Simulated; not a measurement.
## NaScSe2 (R-3m): how ε∞ follows the gap

The empty bands of NaScSe2 (R-3m) are shifted up rigidly by Δ, and ε∞ along x is computed for each shift. x, y and z are the Cartesian axes of the input cell.

Cell: a, b, c = 7.264, 7.264, 7.264 Å (primitive vectors), 4 atoms.

Method: PBEsol, independent particles, k-mesh 8×8×8 with interpolation inside its cells, Gaussian parameter 0.1 eV.

Launch of the response step: `dft run input.yaml --threads 4 --pin off --max-ram 8192MiB --backend cpu --events-out ev --progress --plain --runs-dir out`. The series took 11.5 min in all, on 4 threads of Intel(R) Xeon(R) Processor @ 2.50GHz (Skylake/Cascade Lake), with other jobs on the host.

```tsv
Δ (eV)	ε∞ along x
0.00	8.837
0.40	8.095
0.80	7.500
1.20	7.010
1.60	6.597
2.00	?
```

With one effective transition at E₀ and fixed dipole strength, ε∞ − 1 = A/(E₀ + Δ), so 1/(ε∞ − 1) is linear in Δ.

Working, on the rows shown:

| x = Δ (eV) | y = 1/(ε∞ − 1) |
| --- | --- |
| 0 | 0.1276 |
| 0.4 | 0.140944 |
| 0.8 | 0.153846 |
| 1.2 | 0.166389 |
| 1.6 | 0.178667 |

Means: x̄ = 0.8, ȳ = 0.15349. Σ(x − x̄)(y − ȳ) = 0.05103, Σ(x − x̄)² = 1.6. Slope = 0.05103 / 1.6 = 0.03189; intercept = ȳ − slope · x̄ = 0.12797. Turned back into ε∞ along x, the line misses the rows shown by at most 0.023.

Task: What does the fit predict for the withheld row, and how well does it do?

Result: At x = 2 the line gives y = 0.19176, that is 6.215. The run gave 6.243, so the extrapolation is off by 0.028, 1.1 % of the range in the table.

Refitted with all rows, the slope is 0.03153 and the intercept 0.12817. These give E₀ = intercept/slope = 4.1 eV, far above the least direct gap of 1.90 eV: most of the screening comes from transitions well over the edge. Over the first step ε∞ falls by 21 % per eV. Excitons are left out and so are local fields; PBEsol gaps are as a rule too small. Spin-orbit coupling is left out.

[Logs are printed without paths, hosts, clocks, repeated set-up lines and the standing remarks that a program may print on its own settings, such as how far it seeks lower states.]
